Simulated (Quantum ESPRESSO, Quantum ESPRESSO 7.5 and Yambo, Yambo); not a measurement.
# Quasiparticle gap of WSe2 (P6_3/mmc) in Yambo

How does a plane-wave GW calculation on WSe2 (P6_3/mmc) run from the first input to the gap?

Program: Quantum ESPRESSO 7.5 and Yambo 5.3.0. Level of theory: PBE and many-body steps on it, plane waves. Results are calculated unless marked as measured.

The database entry behind the starting cell differs from later determinations by our own check (a about 0.2 % long), so it need not match the best structure at ambient conditions.

### Step 1. The starting structure

It takes space group P6_3/mmc (No. 194, hexagonal). Conventional cell: a = 3.290 Å, b = 3.290 Å, c = 12.970 Å, α = 90.00°, β = 90.00°, γ = 120.00°. Nearest to W lie 6 Se at 2.53 Å. Nearest to Se lie 3 W at 2.53 Å. Farther neighbours and most contacts between anions are not listed.

The cell and positions come from the Crystallography Open Database and are kept as given unless a step says otherwise. Spin-orbit coupling is left out unless a step names it.

### Step 2. Ground state

This step: Quantum ESPRESSO 7.5; DFT, PBE, plane waves, norm-conserving pseudopotentials.

The ground-state density comes first.

pw.in reads:

```
&control
  calculation = 'scf'
  prefix = 'x'
  outdir = 'o'
  pseudo_dir = 'pseudo'
/
&system
  ibrav = 0
  nat = 6
  ntyp = 2
  ecutwfc = 104.0
  nbnd = 69
  force_symmorphic = .true.
/
&electrons
  conv_thr = 1e-10
  electron_maxstep = 80
  mixing_beta = 0.5
/
ATOMIC_SPECIES
  W 183.84 W.upf
  Se 78.971 Se.upf
CELL_PARAMETERS angstrom
  3.2900000000 -0.0000000000 0.0000000000
  -1.6450000000 2.8492235785 0.0000000000
  0.0000000000 0.0000000000 12.9700000000
ATOMIC_POSITIONS crystal
  W 0.3333333333 0.6666666667 0.2500000000
  W 0.6666666667 0.3333333333 0.7500000000
  Se 0.3333333333 0.6666666667 0.6210000000
  Se 0.6666666667 0.3333333333 0.1210000000
  Se 0.3333333333 0.6666666667 0.8790000000
  Se 0.6666666667 0.3333333333 0.3790000000
K_POINTS automatic
  6 6 2 0 0 0
```

Started as:

```console
$ OMP_NUM_THREADS=1 mpirun -n 8 pw.x -nk 8 -in pw.in > pw.out
```

The program printed:

```text
Program PWSCF v.7.5 starts

     This program is part of the open-source Quantum ESPRESSO suite
     for quantum simulation of materials; please cite
         "P. Giannozzi et al., J. Phys.:Condens. Matter 21 395502 (2009);
         "P. Giannozzi et al., J. Phys.:Condens. Matter 29 465901 (2017);
         "P. Giannozzi et al., J. Chem. Phys. 152 154105 (2020);
     in publications or presentations arising from this work. More details at
     Message from routine setup:
     using ibrav=0 with symmetry is DISCOURAGED, use correct ibrav instead

     G-vector sticks info

     bravais-lattice index     =            0
     lattice parameter (alat)  =       6.2172  a.u.
     unit-cell volume          =     820.4630 (a.u.)^3
     number of atoms/cell      =            6
     number of atomic types    =            2
     number of electrons       =       124.00
     number of Kohn-Sham states=           69
     kinetic-energy cutoff     =     104.0000  Ry
     charge density cutoff     =     416.0000  Ry
     scf convergence threshold =      1.0E-10
     mixing beta               =       0.5000
     number of iterations used =            8  plain     mixing
     Exchange-correlation= PBE
                           (   1   4   3   4   0   0   0)

     celldm(1)=   6.217199  celldm(2)=   0.000000  celldm(3)=   0.000000
     celldm(4)=   0.000000  celldm(5)=   0.000000  celldm(6)=   0.000000

     crystal axes: (cart. coord. in units of alat)
               a(1) = (   1.000000  -0.000000   0.000000 )
               a(2) = (  -0.500000   0.866025   0.000000 )
               a(3) = (   0.000000   0.000000   3.942249 )

     reciprocal axes: (cart. coord. in units 2 pi/alat)
               b(1) = (  1.000000  0.577350 -0.000000 )
               b(2) = (  0.000000  1.154701 -0.000000 )
               b(3) = ( -0.000000 -0.000000  0.253662 )
     Pseudo is Norm-conserving + core correction, Zval = 14.0
     Generated using ONCVPSP code by D. R. Hamann
     Using radial grid of 1396 points,  8 beta functions with:
     Pseudo is Norm-conserving + core correction, Zval = 24.0
     Generated using ONCVPSP code by D. R. Hamann
     Using radial grid of 1214 points,  6 beta functions with:
     W                14.00   183.84000     W ( 1.00)
     Se               24.00    78.97100     Se( 1.00)

     12 Sym. Ops., with inversion, found

   Cartesian axes

     site n.     atom                  positions (alat units)
         1        W      tau(   1) = (  -0.0000000   0.5773503   0.9855623  )
         2        W      tau(   2) = (   0.5000000   0.2886751   2.9566869  )
         3        Se     tau(   3) = (  -0.0000000   0.5773503   2.4481368  )
         4        Se     tau(   4) = (   0.5000000   0.2886751   0.4770122  )
         5        Se     tau(   5) = (  -0.0000000   0.5773503   3.4652371  )
         6        Se     tau(   6) = (   0.5000000   0.2886751   1.4941125  )

     number of k points=    14
                       cart. coord. in units 2pi/alat
        k(    1) = (   0.0000000   0.0000000   0.0000000), wk =   0.0277778
        k(    2) = (   0.0000000   0.0000000  -0.1268311), wk =   0.0277778
        k(    3) = (   0.0000000   0.1924501   0.0000000), wk =   0.1666667
        k(    4) = (   0.0000000   0.1924501  -0.1268311), wk =   0.1666667
        k(    5) = (   0.0000000   0.3849002   0.0000000), wk =   0.1666667
        k(    6) = (   0.0000000   0.3849002  -0.1268311), wk =   0.1666667
        k(    7) = (   0.0000000  -0.5773503   0.0000000), wk =   0.0833333
        k(    8) = (   0.0000000  -0.5773503  -0.1268311), wk =   0.0833333
        k(    9) = (   0.1666667   0.2886751   0.0000000), wk =   0.1666667
        k(   10) = (   0.1666667   0.2886751  -0.1268311), wk =   0.1666667
        k(   11) = (   0.1666667   0.4811252   0.0000000), wk =   0.3333333
        k(   12) = (   0.1666667   0.4811252  -0.1268311), wk =   0.3333333
        k(   13) = (   0.3333333   0.5773503   0.0000000), wk =   0.0555556
        k(   14) = (   0.3333333   0.5773503  -0.1268311), wk =   0.0555556

     Dense  grid:   117381 G-vectors     FFT dimensions: (  45,  45, 160)

     Initial potential from superposition of free atoms

     starting charge     123.9987, renormalised to     124.0000
     Starting wfcs are   72 randomized atomic wfcs

     per-process dynamical memory:   131.7 Mb

     Self-consistent Calculation

     iteration #  1     ecut=   104.00 Ry     beta= 0.50

     Threshold (ethr) on eigenvalues was too large:
     Diagonalizing with lowered threshold

     total energy              =   -3009.72199554 Ry
     estimated scf accuracy    <       0.13968154 Ry

     iteration #  2     ecut=   104.00 Ry     beta= 0.50

     total energy              =   -3009.72552903 Ry
     estimated scf accuracy    <       0.08857335 Ry

     iteration #  3     ecut=   104.00 Ry     beta= 0.50

     total energy              =   -3009.74297035 Ry
     estimated scf accuracy    <       0.05379035 Ry

     iteration #  4     ecut=   104.00 Ry     beta= 0.50

     total energy              =   -3009.74998996 Ry
     estimated scf accuracy    <       0.00100660 Ry

     iteration #  5     ecut=   104.00 Ry     beta= 0.50

     total energy              =   -3009.75006627 Ry
     estimated scf accuracy    <       0.00125648 Ry

     iteration #  6     ecut=   104.00 Ry     beta= 0.50

     total energy              =   -3009.75012299 Ry
     estimated scf accuracy    <       0.00025365 Ry

     iteration #  7     ecut=   104.00 Ry     beta= 0.50

     total energy              =   -3009.75017053 Ry
     estimated scf accuracy    <       0.00005071 Ry

     iteration #  8     ecut=   104.00 Ry     beta= 0.50

     total energy              =   -3009.75017362 Ry
     estimated scf accuracy    <       0.00000368 Ry

     iteration #  9     ecut=   104.00 Ry     beta= 0.50

     total energy              =   -3009.75017455 Ry
     estimated scf accuracy    <       0.00000032 Ry

     iteration # 10     ecut=   104.00 Ry     beta= 0.50

     total energy              =   -3009.75017457 Ry
     estimated scf accuracy    <       0.00000003 Ry

     iteration # 11     ecut=   104.00 Ry     beta= 0.50

     total energy              =   -3009.75017458 Ry
     estimated scf accuracy    <          5.9E-09 Ry

     iteration # 12     ecut=   104.00 Ry     beta= 0.50

     End of self-consistent calculation

          k = 0.0000 0.0000 0.0000 ( 14617 PWs)   bands (ev):

  -194.2348-194.2348-194.2348-194.2348-133.7323-133.7323-133.7323-133.7323
  -133.7323-133.7323-133.7323-133.7323-133.6925-133.6925-133.6925-133.6925
   -60.3698 -60.3698 -33.9278 -33.9278 -33.9278 -33.9278 -33.9273 -33.9273
   -33.9272 -33.9272 -33.8942 -33.8942 -33.8939 -33.8939 -33.8930 -33.8930
   -33.8927 -33.8927 -33.8816 -33.8813 -33.8794 -33.8791 -24.6150 -24.6150
   -24.4789 -24.4789 -24.4789 -24.4789  -1.3114  -1.0606  -0.1345   0.2855
     6.8361   7.9405  10.3524  11.3053  11.3053  11.3228  11.3228  12.4213
    12.4213  12.4765  12.4765  12.8722  12.9032  13.9730  16.6139  16.6139
    16.6644  16.6645  16.7039  16.7039  16.9133

          k = 0.0000 0.0000-0.1268 ( 14696 PWs)   bands (ev):

  -194.2348-194.2348-194.2348-194.2348-133.7323-133.7323-133.7323-133.7323
  -133.7323-133.7323-133.7323-133.7323-133.6925-133.6925-133.6925-133.6925
   -60.3698 -60.3698 -33.9278 -33.9278 -33.9278 -33.9278 -33.9273 -33.9273
   -33.9273 -33.9273 -33.8941 -33.8941 -33.8941 -33.8941 -33.8929 -33.8929
   -33.8929 -33.8929 -33.8814 -33.8814 -33.8793 -33.8793 -24.6150 -24.6150
   -24.4789 -24.4789 -24.4789 -24.4789  -1.2043  -1.2043   0.0912   0.0912
[...]
16.6193  16.6193  16.8280  16.8280  16.8280

          k = 0.0000 0.1925 0.0000 ( 14661 PWs)   bands (ev):

  -194.2348-194.2348-194.2348-194.2348-133.7323-133.7323-133.7323-133.7323
  -133.7323-133.7323-133.7323-133.7323-133.6925-133.6925-133.6925-133.6925
[...]
-33.9262 -33.9262 -33.8944 -33.8944 -33.8941 -33.8941 -33.8937 -33.8934
   -33.8932 -33.8928 -33.8810 -33.8808 -33.8788 -33.8786 -24.6029 -24.6029
   -24.5378 -24.5378 -24.4926 -24.4926  -0.9034  -0.6574   0.0910   0.4692
     7.3512   8.4398   9.9773  10.1992  10.2651  11.1323  11.6726  11.7189
    11.8145  11.8895  12.1270  12.8908  12.9165  13.3056  15.6288  16.1614
    16.2330  16.3040  16.5003  16.5484  17.1310

          k = 0.0000 0.1925-0.1268 ( 14660 PWs)   bands (ev):

     [... further k-points ...]

     highest occupied, lowest unoccupied level (ev):    13.9730   14.9521

!    total energy              =   -3009.75017458 Ry
     estimated scf accuracy    <          2.7E-11 Ry

     The total energy is the sum of the following terms:
     one-electron contribution =   -2439.79642748 Ry
     hartree contribution      =    1144.23819735 Ry
     xc contribution           =    -297.25989056 Ry
     ewald contribution        =   -1416.93205390 Ry

     convergence has been achieved in  12 iterations

     XML data file, charge density, pseudopotentials, collected wavefunctions

=------------------------------------------------------------------------------=
   JOB DONE.
=------------------------------------------------------------------------------=
```

Elapsed: 70 s, on 8 MPI ranks of Arm Neoverse V2, shared host; peak memory 1.8 GiB.

This step gave:

```yaml
total_energy: -40949.7373 eV
gap: 0.9791 eV
k_of_the_valence_top: 0, 0, 0
k_of_the_conduction_bottom: 0.1667, 0.1667, 0
least_direct_gap: 1.524 eV
```

The gap is indirect, with the least direct gap 0.54 eV higher.

### Step 3. Bands along the symmetry lines

The cheap functional maps the bands first; the places of the edges decide which points the dearer methods must see.

pw.in reads:

```
&control
  calculation = 'bands'
  prefix = 'x'
  outdir = 'o'
  pseudo_dir = 'pseudo'
/
&system
  ibrav = 0
  nat = 6
  ntyp = 2
  ecutwfc = 104.0
  nbnd = 68
  force_symmorphic = .true.
/
&electrons
  conv_thr = 1e-9
  electron_maxstep = 80
  diago_full_acc = .true.
  diago_thr_init = 5e-6
/
ATOMIC_SPECIES
  W 183.84 W.upf
  Se 78.971 Se.upf
CELL_PARAMETERS angstrom
  3.2900000000 -0.0000000000 0.0000000000
  -1.6450000000 2.8492235785 0.0000000000
  0.0000000000 0.0000000000 12.9700000000
ATOMIC_POSITIONS crystal
  W 0.3333333333 0.6666666667 0.2500000000
  W 0.6666666667 0.3333333333 0.7500000000
  Se 0.3333333333 0.6666666667 0.6210000000
  Se 0.6666666667 0.3333333333 0.1210000000
  Se 0.3333333333 0.6666666667 0.8790000000
  Se 0.6666666667 0.3333333333 0.3790000000
K_POINTS crystal
  75
  0.00000000 0.00000000 0.00000000 1
  0.06250000 0.00000000 0.00000000 1
  0.12500000 0.00000000 0.00000000 1
  0.18750000 0.00000000 0.00000000 1
  0.25000000 0.00000000 0.00000000 1
  0.31250000 0.00000000 0.00000000 1
  0.37500000 0.00000000 0.00000000 1
  0.43750000 0.00000000 0.00000000 1
  0.50000000 0.00000000 0.00000000 1
  0.47916667 0.04166667 0.00000000 1
  0.45833333 0.08333333 0.00000000 1
  0.43750000 0.12500000 0.00000000 1
  0.41666666 0.16666666 0.00000000 1
  0.39583333 0.20833333 0.00000000 1
  0.37500000 0.25000000 0.00000000 1
  0.35416666 0.29166666 0.00000000 1
  0.33333333 0.33333333 0.00000000 1
  0.29166666 0.29166666 0.00000000 1
  0.25000000 0.25000000 0.00000000 1
  0.20833333 0.20833333 0.00000000 1
  0.16666666 0.16666666 0.00000000 1
  0.12500000 0.12500000 0.00000000 1
  0.08333333 0.08333333 0.00000000 1
  0.04166667 0.04166667 0.00000000 1
  0.00000000 0.00000000 0.00000000 1
  0.00000000 0.00000000 0.06250000 1
  0.00000000 0.00000000 0.12500000 1
  0.00000000 0.00000000 0.18750000 1
  0.00000000 0.00000000 0.25000000 1
  0.00000000 0.00000000 0.31250000 1
  0.00000000 0.00000000 0.37500000 1
  0.00000000 0.00000000 0.43750000 1
  0.00000000 0.00000000 0.50000000 1
  0.06250000 0.00000000 0.50000000 1
  0.12500000 0.00000000 0.50000000 1
  0.18750000 0.00000000 0.50000000 1
  0.25000000 0.00000000 0.50000000 1
  0.31250000 0.00000000 0.50000000 1
  0.37500000 0.00000000 0.50000000 1
  0.43750000 0.00000000 0.50000000 1
  0.50000000 0.00000000 0.50000000 1
  0.47916667 0.04166667 0.50000000 1
  0.45833333 0.08333333 0.50000000 1
  0.43750000 0.12500000 0.50000000 1
  0.41666666 0.16666666 0.50000000 1
  0.39583333 0.20833333 0.50000000 1
  0.37500000 0.25000000 0.50000000 1
  0.35416666 0.29166666 0.50000000 1
  0.33333333 0.33333333 0.50000000 1
  0.29166666 0.29166666 0.50000000 1
  0.25000000 0.25000000 0.50000000 1
  0.20833333 0.20833333 0.50000000 1
  0.16666666 0.16666666 0.50000000 1
  0.12500000 0.12500000 0.50000000 1
  0.08333333 0.08333333 0.50000000 1
  0.04166667 0.04166667 0.50000000 1
  0.00000000 0.00000000 0.50000000 1
  0.50000000 0.00000000 0.50000000 1
  0.50000000 0.00000000 0.43750000 1
  0.50000000 0.00000000 0.37500000 1
  0.50000000 0.00000000 0.31250000 1
  0.50000000 0.00000000 0.25000000 1
  0.50000000 0.00000000 0.18750000 1
  0.50000000 0.00000000 0.12500000 1
  0.50000000 0.00000000 0.06250000 1
  0.50000000 0.00000000 0.00000000 1
  0.33333333 0.33333333 0.50000000 1
  0.33333333 0.33333333 0.43750000 1
  0.33333333 0.33333333 0.37500000 1
  0.33333333 0.33333333 0.31250000 1
  0.33333333 0.33333333 0.25000000 1
  0.33333333 0.33333333 0.18750000 1
  0.33333333 0.33333333 0.12500000 1
  0.33333333 0.33333333 0.06250000 1
  0.33333333 0.33333333 0.00000000 1
```

The program printed:

```text
[banner, memory and clock lines left out]
Program PWSCF v.7.5 starts

     Atomic positions and unit cell read from directory:
     o/x.save/

     Message from routine setup:
     using ibrav=0 with symmetry is DISCOURAGED, use correct ibrav instead

     G-vector sticks info

     bravais-lattice index     =            0
     lattice parameter (alat)  =       6.2172  a.u.
     unit-cell volume          =     820.4630 (a.u.)^3
     number of atoms/cell      =            6
     number of atomic types    =            2
     number of electrons       =       124.00
     number of Kohn-Sham states=           68
     kinetic-energy cutoff     =     104.0000  Ry
     charge density cutoff     =     416.0000  Ry
     Exchange-correlation= PBE
                           (   1   4   3   4   0   0   0)

     celldm(1)=   6.217199  celldm(2)=   0.000000  celldm(3)=   0.000000
     celldm(4)=   0.000000  celldm(5)=   0.000000  celldm(6)=   0.000000

     crystal axes: (cart. coord. in units of alat)
               a(1) = (   1.000000  -0.000000   0.000000 )
               a(2) = (  -0.500000   0.866025   0.000000 )
               a(3) = (   0.000000   0.000000   3.942249 )

     reciprocal axes: (cart. coord. in units 2 pi/alat)
               b(1) = (  1.000000  0.577350 -0.000000 )
               b(2) = (  0.000000  1.154701 -0.000000 )
               b(3) = ( -0.000000 -0.000000  0.253662 )
     Pseudo is Norm-conserving + core correction, Zval = 14.0
     Generated using ONCVPSP code by D. R. Hamann
     Using radial grid of 1396 points,  8 beta functions with:
     Pseudo is Norm-conserving + core correction, Zval = 24.0
     Generated using ONCVPSP code by D. R. Hamann
     Using radial grid of 1214 points,  6 beta functions with:
     W                14.00   183.84000     W ( 1.00)
     Se               24.00    78.97100     Se( 1.00)

     12 Sym. Ops., with inversion, found

   Cartesian axes

     site n.     atom                  positions (alat units)
         1        W      tau(   1) = (  -0.0000000   0.5773503   0.9855623  )
         2        W      tau(   2) = (   0.5000000   0.2886751   2.9566869  )
         3        Se     tau(   3) = (  -0.0000000   0.5773503   2.4481368  )
         4        Se     tau(   4) = (   0.5000000   0.2886751   0.4770122  )
         5        Se     tau(   5) = (  -0.0000000   0.5773503   3.4652371  )
         6        Se     tau(   6) = (   0.5000000   0.2886751   1.4941125  )

     number of k points=    75
                       cart. coord. in units 2pi/alat
        k(    1) = (   0.0000000   0.0000000   0.0000000), wk =   0.0266667
        k(    2) = (   0.0625000   0.0360844   0.0000000), wk =   0.0266667
        k(    3) = (   0.1250000   0.0721688   0.0000000), wk =   0.0266667
[...]
[... 63 further rows ...]
        k(   74) = (   0.3333333   0.5773503   0.0158539), wk =   0.0266667
        k(   75) = (   0.3333333   0.5773503   0.0000000), wk =   0.0266667

     Dense  grid:   117381 G-vectors     FFT dimensions: (  45,  45, 160)

     The potential is recalculated from file :
     o/x.save/charge-density

     Starting wfcs are   72 randomized atomic wfcs

     Band Structure Calculation

     End of band structure calculation

          k = 0.0000 0.0000 0.0000 ( 14617 PWs)   bands (ev):

  -194.2348-194.2348-194.2347-194.2347-133.7323-133.7323-133.7323-133.7323
  -133.7323-133.7323-133.7323-133.7323-133.6925-133.6925-133.6925-133.6925
   -60.3698 -60.3698 -33.9278 -33.9278 -33.9278 -33.9278 -33.9273 -33.9273
   -33.9272 -33.9272 -33.8942 -33.8942 -33.8939 -33.8939 -33.8930 -33.8930
   -33.8927 -33.8927 -33.8815 -33.8812 -33.8794 -33.8791 -24.6151 -24.6150
[...]
16.6644  16.6645  16.7039  16.7039

          k = 0.0625 0.0361 0.0000 ( 14651 PWs)   bands (ev):

  -194.2348-194.2348-194.2347-194.2347-133.7324-133.7323-133.7323-133.7323
[...]
16.5615  16.6158  16.6200  16.7060

          k = 0.1250 0.0722 0.0000 ( 14655 PWs)   bands (ev):

[...]
16.4001  16.4049  16.4398  16.6571

[...]
k = 0.3333 0.5774 0.0159 ( 14754 PWs)   bands (ev):

[...]
15.8826  17.0619  17.0620  17.0698

          k = 0.3333 0.5774 0.0000 ( 14730 PWs)   bands (ev):

  -194.2348-194.2348-194.2347-194.2347-133.7324-133.7324-133.7324-133.7324
  -133.7323-133.7323-133.7323-133.7323-133.6925-133.6925-133.6925-133.6925
[...]
8.1310   8.3036   8.3036   8.3291   9.1051   9.3868   9.8937   9.8937
    10.1315  10.1315  11.4176  11.4176  13.5337  13.7795  15.3033  15.3033
    15.8727  17.0579  17.0579  17.0863

     XML data file, pseudopotentials, collected wavefunctions
```

The job ended after 94 s (8 MPI ranks; peak memory 1.5 GiB; 11 min of CPU time).

Numbers from this step:

```yaml
gap: 0.9791 eV
k_of_the_valence_top: 0, 0, 0
k_of_the_conduction_bottom: 0.1667, 0.1667, 0
least_direct_gap: 1.524 eV
```

The gap is 0.979 eV, as in the run before at this level.

The electronic bands at the labelled points (eV, zero at the top of the highest filled band):

```
    point  band 59  band 60  band 61  band 62  band 63  band 64  band 65  band 66
        Γ    -1.50    -1.10    -1.07     0.00     2.64     2.64     2.69     2.69
  halfway    -1.85    -1.52    -1.34    -1.22     1.33     1.99     2.24     2.26
        M    -1.43    -1.36    -1.28    -1.11     2.13     2.17     2.32     2.65
  halfway    -2.65    -2.27    -0.85    -0.57     1.85     1.96     2.54     2.64
        K    -2.56    -2.56    -0.44    -0.19     1.33     1.33     1.90     3.08
  halfway    -1.70    -1.49    -1.14    -1.10     0.98     1.86     2.03     2.05
        Γ    -1.50    -1.10    -1.07     0.00     2.64     2.64     2.69     2.69
  halfway    -1.50    -1.50    -0.55    -0.05     2.64     2.64     2.66     2.66
        A    -1.52    -1.52    -0.22    -0.22     2.65     2.65     2.65     2.65
  halfway    -1.89    -1.89    -1.23    -1.23     1.73     1.73     2.10     2.10
        L    -1.34    -1.34    -1.24    -1.24     2.15     2.15     2.52     2.52
  halfway    -2.54    -2.54    -0.70    -0.70     1.91     1.91     2.64     2.64
        H    -2.74    -2.74    -0.33    -0.33     1.33     1.33     2.43     2.43
  halfway    -1.67    -1.67    -1.11    -1.11     1.37     1.37     2.15     2.15
        A    -1.52    -1.52    -0.22    -0.22     2.65     2.65     2.65     2.65
jump to L    -1.34    -1.34    -1.24    -1.24     2.15     2.15     2.52     2.52
  halfway    -1.40    -1.32    -1.29    -1.15     2.14     2.17     2.38     2.62
        M    -1.43    -1.36    -1.28    -1.11     2.13     2.17     2.32     2.65
jump to H    -2.74    -2.74    -0.33    -0.33     1.33     1.33     2.43     2.43
  halfway    -2.63    -2.63    -0.41    -0.24     1.33     1.33     2.05     2.88
        K    -2.56    -2.56    -0.44    -0.19     1.33     1.33     1.90     3.08
```

[end of part 1 of 3]

[Paths, hosts, dates, memory and timing lines, banners, echoed tables and standing remarks are left out of the program output.]

[Logs are printed without paths, hosts, clocks, repeated set-up lines and the standing remarks that a program may print on its own settings, such as how far it seeks lower states.]

[Runs of the session that timed out or met a known fault of the program may be left out.]

[Hosts, paths, dates, database ids (printed as entryN), source tags and the programs' standing remarks are cut or masked in the printed files.]
